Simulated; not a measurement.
**Electron–phonon scattering in LuH2 (Fm-3m)**

Question: is the lattice of LuH2 (Fm-3m) stable, and if so, what are its coupling constant and resistivity?

Main program and level: unnamed code; DFT PBEsol, scalar-relativistic, plane waves, PAW.

**What experiment says.**

“Percolation-induced resistivity drop in cold-pressed LuH2” (2023, arxiv:2304.00558) reports for LuH2, by specific heat (cold-pressed pellets from as-received and ground powders, nearly identical values): Sommerfeld coefficient γ (electronic specific-heat coefficient from C/T vs T^2 below 7 K) 2.1 mJ/(mol K²).

Report form: the programs' logs are mostly left out.

### 1. The structure

The structure is cubic, space group Fm-3m (No. 225). The conventional cell has a = 5.033 Å, b = 5.033 Å, c = 5.033 Å, α = 90.00°, β = 90.00°, γ = 90.00°. Lu has 8 H at 2.18 Å nearest. Nearest to H lie 4 Lu at 2.18 Å. Farther neighbours are not listed.

Structure file:

```cif
data_structure
_symmetry_space_group_name_H-M 'Fm-3m'
_symmetry_Int_Tables_number 225
_cell_length_a 5.0330
_cell_length_b 5.0330
_cell_length_c 5.0330
_cell_angle_alpha 90.000
_cell_angle_beta 90.000
_cell_angle_gamma 90.000
_cell_volume 127.49
loop_
_atom_site_label
_atom_site_type_symbol
_atom_site_symmetry_multiplicity
_atom_site_Wyckoff_symbol
_atom_site_fract_x
_atom_site_fract_y
_atom_site_fract_z
_atom_site_occupancy
Lu1 Lu 4 a 0.00000 0.00000 0.00000 1
H1 H 8 c 0.25000 0.75000 0.75000 1
```

### 2. Relaxing cell and atoms

Lattice constant and positions set the bands and the force constants, so the cell is relaxed first.

input.yaml

```yaml
crystal:
  lattice:
    - [0.0, 2.5165, 2.5165]
    - [2.5165, 0.0, 2.5165]
    - [2.5165, 2.5165, 0.0]
  atoms:
    - { symbol: Lu, position: [0.0, 0.0, 0.0] }
    - { symbol: H, position: [0.25, 0.25, 0.25] }
    - { symbol: H, position: [0.75, 0.75, 0.75] }
kpoints:
  mp_grid: { grid: [10, 10, 10] }
hamiltonian:
  xc: pbesol
scf:
  occupations: { method: gaussian, width: 0.1 }
output:
  forces: true
  stress: true
  eigenvalues: true
relax:
  adjacent_minimum: "off"
  f_tol: 0.005
  max_steps: 80
  cell: { stress_tol: 0.05 }
```

Started as:

```console
dft run input.yaml --threads 8 --pin off --max-ram 16384MiB --backend cpu --events-out ev --progress --plain --runs-dir out
```

It took 3.5 s on 8 threads of Arm Neoverse N1, shared host; peak memory 0.35 GiB.

Relaxation path:

```
step  energy less that of the first step (eV)  largest force component (eV/Å)  pressure (GPa)  volume (Å³)
   1                                   0.0000                          0.0000           -4.06        31.87
   2                                   0.0562                          0.0000           10.41        27.87
   3                                  -0.0193                          0.0000           -0.53        30.64
   4                                  -0.0197                          0.0000           -0.01        30.48
  5*                                  -0.0185                          0.0000           -0.03        30.48
```

Relaxation steps marked * repeat the geometry before them on a plane-wave basis chosen anew for their cell, so energy and pressure can jump there. Relaxation step 2 was tried and not accepted.

Forces are held to the 48 operations that the run works with; a distortion that breaks them can't arise in this run.

```
conventional cell, symmetrised  before  after  change
                         a (Å)   5.033  4.958  -1.5 %
                         b (Å)   5.033  4.958  -1.5 %
                         c (Å)   5.033  4.958  -1.5 %
              volume (Å³/atom)   10.62  10.16  -4.4 %
```

The relaxed structure:

```
Lu H
1.0
     0.00000    2.47923    2.47923
     2.47923    0.00000    2.47923
     2.47923    2.47923    0.00000
Lu H
1 2
Direct
  0.00000 0.00000 0.00000
  0.25000 0.25000 0.25000
  0.75000 0.75000 0.75000
```

Numbers from this step:

```yaml
pressure: -0.02956 GPa
volume_per_atom: 10.16 Å³/atom
metallic_on_mesh: yes
gap_on_the_k_mesh: 0 eV
```

The largest force is now zero by symmetry and the largest stress component 0.030 GPa, small enough for phonons.

### 3. Phonons: q 2×2×2, k 6×6×6

Couplings are defined for a stable lattice alone, so phonons come first.

input.yaml

```yaml
crystal:
  lattice:
    - [0.0, 2.4792260564, 2.4792260564]
    - [2.4792260564, 0.0, 2.4792260564]
    - [2.4792260564, 2.4792260564, 0.0]
  atoms:
    - { symbol: Lu, position: [0.0, 0.0, 0.0] }
    - { symbol: H, position: [0.25, 0.25, 0.25] }
    - { symbol: H, position: [0.75, 0.75, 0.75] }
kpoints:
  mp_grid: { grid: [6, 6, 6] }
hamiltonian:
  xc: pbesol
scf:
  occupations: { method: methfessel_paxton, width: 0.2 }
output:
  eigenvalues: true
phonons:
  method: dfpt
  qmesh: [2, 2, 2]
  temperatures: { t_max: 1000, t_step: 50 }
  qpath:
    path:
      - [[0.0, 0.0, 0.0], [0.5, 0.0, 0.5], [0.625, 0.25, 0.625]]
      - [[0.375, 0.375, 0.75], [0.0, 0.0, 0.0], [0.5, 0.5, 0.5], [0.5, 0.25, 0.75], [0.5, 0.0, 0.5]]
    npoints: 10
```

Wall time 7.3 s (8 threads); peak memory 0.51 GiB; 43 s of CPU time.

Numbers from this step:

```
zero point energy                                                              : 0.4272 eV/cell
share of imaginary modes in the plain interpolation between solved wavevectors : 0
highest frequency, solved or plainly interpolated                              : 1212 cm⁻¹
Debye temperature (second moment)                                              : 1665 K
```

Solved on the 2×2×2 mesh alone; all other wavevectors are interpolated. The phonon branches at the labelled points (cm⁻¹):

```
    point  branch 1  branch 2  branch 3  branch 4  branch 5  branch 6  branch 7  branch 8  branch 9
        Γ         0         0         0       983       983       983      1212      1212      1212
  halfway        85        85       118      1026      1026      1080      1122      1161      1161
        X       118       118       161      1037      1082      1082      1119      1119      1182
  halfway       116       119       157      1038      1079      1081      1117      1118      1176
        U       112       123       145      1041      1075      1081      1112      1116      1162
jump to K       112       123       145      1041      1075      1081      1112      1116      1162
  halfway        78        88       114      1020      1048      1054      1131      1140      1161
        Γ         0         0         0       983       983       983      1212      1212      1212
  halfway        66        66       104      1019      1019      1026      1162      1162      1168
        L        87        87       130      1021      1021      1044      1140      1140      1145
  halfway       101       115       132      1045      1050      1066      1118      1134      1137
        W       111       136       136      1050      1056      1095      1095      1142      1148
  halfway       115       122       153      1040      1072      1084      1110      1125      1170
        X       118       118       161      1037      1082      1082      1119      1119      1182
```

Lowest modes at the softest wavevector of the mesh. The modes at q = (0.500, 0.000, 0.000) (shares of kinetic energy by element, %):

```
mode  frequency (cm⁻¹)  Lu %  H %
   1              87.0   100    0
   2              87.0   100    0
   3             129.5   100    0
   4            1021.1     0  100
   5            1021.1     0  100
   6            1044.2     0  100
```

Displacements in mode 1 (87.0 cm⁻¹), the largest set to 1, in the home cell (x, y, z of the real part, then of the imaginary part):
```
Lu1  0.00 -0.99  1.00  0.06  0.03  0.03
H2   0.00 -0.61  0.61  0.04  0.02  0.02
H3   0.00  0.61 -0.61 -0.04 -0.02 -0.02
```

Displacements in mode 3 (129.5 cm⁻¹), the largest set to 1, in the home cell:
```
Lu1 -1.00  1.00  1.00
H2   0.33 -0.33 -0.33
H3  -0.33  0.33  0.33
```

Among the solved wavevectors the lowest mode, translations apart, is 87 cm⁻¹, so these are real on this k mesh.

### 4. Resistivity: q 2×2×2, k 6×6×6, scattering 8×8×8

A first run on coarse meshes.

Changes to input.yaml since step 3:

```diff
@@ -26 +26,6 @@
     npoints: 10
+  electrical_resistivity:
+    mesh: [8, 8, 8]
+    temperatures: [20.0, 50.0, 80.0, 100.0, 150.0, 200.0, 273.0, 300.0, 400.0, 500.0, 600.0, 800.0]
+  superconductivity: { mesh: [8, 8, 8], eliashberg_equations: false }
+  electron_occupations: "off"
```

Wall time 13 s (8 threads); peak memory 0.52 GiB; 77 s of CPU time.

This step gave:

| Item | Value |
| --- | --- |
| resistivity at 300 K | 11.18 μΩ cm |
| coupling constant λ | 0.2546 |
| density of states at the Fermi level | 0.2908 states/eV a spin and cell |
| log mean phonon energy ħω_log | 25.91 meV |
| transport coupling constant λ_tr | 0.3247, 0.3247, 0.3247 (xx, yy, zz) |
| Drude plasma energy | 5.059, 5.059, 5.059 eV (xx, yy, zz) |
| resistivity times mean free path | 13.88, 13.88, 13.88 × 10⁻¹⁶ Ω m² (xx, yy, zz) |
| second-moment phonon energy ħω₂ | 71.33 meV |

Phonon-limited, linearised Boltzmann equation on a 8x8x8 mesh. Resistivity, along x against temperature:

```
temperature (K)  resistivity, along x (μΩ cm)
             20                       0.00616
             50                         0.540
             80                          1.85
            100                          2.77
            150                          4.91
            200                          6.94
            273                          9.99
            300                          11.2
            400                          15.8
            500                          20.8
            600                          25.9
            800                          36.1
```

Some states were left unconverged by the eigensolver. By its own test the run is not converged in the mesh. λ = 0.255 and 11.2 μΩ cm at 300 K. By the run's own test λ moves by 10 % between its two finest scattering meshes.

### 5. Electron–phonon run: q 2×2×2, k 8×8×8, scattering 12×12×12

The next rung changes the k mesh of the density and its response; the scattering mesh, which samples the Fermi surface.

Changes to input.yaml since step 4:

```diff
@@ -10,3 +10,3 @@
 kpoints:
-  mp_grid: { grid: [6, 6, 6] }
+  mp_grid: { grid: [8, 8, 8] }
 hamiltonian:
@@ -27,5 +27,4 @@
   electrical_resistivity:
-    mesh: [8, 8, 8]
+    mesh: [12, 12, 12]
     temperatures: [20.0, 50.0, 80.0, 100.0, 150.0, 200.0, 273.0, 300.0, 400.0, 500.0, 600.0, 800.0]
-  superconductivity: { mesh: [8, 8, 8], eliashberg_equations: false }
-  electron_occupations: "off"
+  superconductivity: { mesh: [12, 12, 12] }
```

The job ended after 24 s (8 threads; peak memory 0.57 GiB).

Numbers from this step:

* zero point energy: 0.4246 eV/cell
* highest frequency, solved or plainly interpolated: 1183 cm⁻¹
* Debye temperature (second moment): 1656 K
* resistivity at 300 K: 11.36 μΩ cm
* coupling constant λ: 0.258
* density of states at the Fermi level: 0.2893 states/eV a spin and cell
* log mean phonon energy ħω_log: 24.98 meV
* transport coupling constant λ_tr: 0.3336, 0.3336, 0.3336 (xx, yy, zz)
* Drude plasma energy: 5.111, 5.111, 5.111 eV (xx, yy, zz)
* resistivity times mean free path: 13.76, 13.76, 13.76 × 10⁻¹⁶ Ω m² (xx, yy, zz)
* second-moment phonon energy ħω₂: 70.34 meV

Some states were left unconverged by the eigensolver. By its own test the run is not converged in the mesh. λ = 0.258 and 11.4 μΩ cm at 300 K, against 0.255 and 11.2 in the run with q 2×2×2, k 6×6×6, scattering 8×8×8 (+1.3 % and +1.6 %).

### 6. Coupling and resistivity: q 3×3×3, k 9×9×9, scattering 16×16×16

The next rung changes the q mesh, which sets the reach of the force constants and couplings; the k mesh of the density and its response; the scattering mesh, which samples the Fermi surface; the phonon self-energy between the q points, now taken in.

input.yaml, the sections that differ from step 5:

```yaml
kpoints:
  mp_grid: { grid: [9, 9, 9] }
phonons:
  method: dfpt
  qmesh: [3, 3, 3]
  temperatures: { t_max: 1000, t_step: 50 }
  qpath:
    path:
      - [[0.0, 0.0, 0.0], [0.5, 0.0, 0.5], [0.625, 0.25, 0.625]]
      - [[0.375, 0.375, 0.75], [0.0, 0.0, 0.0], [0.5, 0.5, 0.5], [0.5, 0.25, 0.75], [0.5, 0.0, 0.5]]
    npoints: 10
  electrical_resistivity:
    mesh: [16, 16, 16]
    temperatures: [20.0, 50.0, 80.0, 100.0, 150.0, 200.0, 273.0, 300.0, 400.0, 500.0, 600.0, 800.0]
  superconductivity: { mesh: [16, 16, 16] }
# crystal, hamiltonian, scf, output: as in step 5
```

Elapsed: 2.4 min, on 8 threads; peak memory 2.9 GiB; 18 min of CPU time.

Numbers from this step:

| Property | Result |
| --- | --- |
| zero point energy | 0.4276 eV/cell |
| highest frequency, solved or plainly interpolated | 1205 cm⁻¹ |
| Debye temperature (second moment) | 1669 K |
| resistivity at 300 K | 11.77 μΩ cm |
| coupling constant λ | 0.2697 |
| density of states at the Fermi level | 0.2881 states/eV a spin and cell |
| log mean phonon energy ħω_log | 24.78 meV |
| transport coupling constant λ_tr | 0.3475, 0.3475, 0.3475 (xx, yy, zz) |
| Drude plasma energy | 5.122, 5.122, 5.122 eV (xx, yy, zz) |
| second-moment phonon energy ħω₂ | 70.26 meV |

Solved on the 3×3×3 mesh alone; all other wavevectors are interpolated. Phonon branches along the path, in cm⁻¹:

```
    point  branch 1  branch 2  branch 3  branch 4  branch 5  branch 6  branch 7  branch 8  branch 9
        Γ         0         0         0       994       994       994      1197      1197      1197
  halfway        88        88       106      1016      1016      1082      1112      1179      1179
        X       112       112       155      1021      1077      1077      1118      1118      1170
  halfway       109       113       153      1020      1074      1083      1108      1110      1183
        U       101       116       147      1025      1063      1091      1098      1104      1194
jump to K       101       116       147      1025      1063      1091      1098      1104      1194
  halfway        64        98       112      1017      1019      1096      1122      1159      1171
        Γ         0         0         0       994       994       994      1197      1197      1197
  halfway        63        63       107      1009      1009      1067      1149      1174      1174
        L        87        87       139      1033      1033      1075      1142      1142      1153
  halfway        88       116       137      1046      1047      1055      1122      1127      1178
        W        82       139       139      1019      1076      1084      1094      1094      1205
  halfway        98       122       151      1020      1077      1082      1097      1110      1191
        X       112       112       155      1021      1077      1077      1118      1118      1170
```

Some states were left unconverged by the eigensolver. By its own test the run is not converged in the mesh. λ = 0.270 and 11.8 μΩ cm at 300 K, against 0.258 and 11.4 in the run with q 2×2×2, k 8×8×8, scattering 12×12×12 (+4.5 % and +3.6 %). N(E_F) moves by -0.4 % and the coupling-weighted phonon energy by -0.1 %; λ goes as N/ω², which would give -0.2 % if the matrix elements stayed.

### 7. All levels side by side

Times are for 8 threads of Arm Neoverse N1, shared host. Results by setting:

```
no.                                    run  resistivity at 300 K (μΩ cm)  coupling constant λ  log mean phonon energy ħω_log (meV)     time  memory (GiB)
  1     q 2×2×2, k 6×6×6, scattering 8×8×8                         11.18               0.2546                                25.91     13 s          0.52
  2  q 2×2×2, k 8×8×8, scattering 12×12×12                         11.36                0.258                                24.98     24 s          0.57
  3  q 3×3×3, k 9×9×9, scattering 16×16×16                         11.77               0.2697                                24.78  2.4 min           2.9
```

[end of part 1 of 2]

[Logs are printed without paths, hosts, clocks, repeated set-up lines and the standing remarks that a program may print on its own settings, such as how far it seeks lower states.]

[Hosts, paths, dates, database ids (printed as entryN), source tags and the programs' standing remarks are cut or masked in the printed files.]
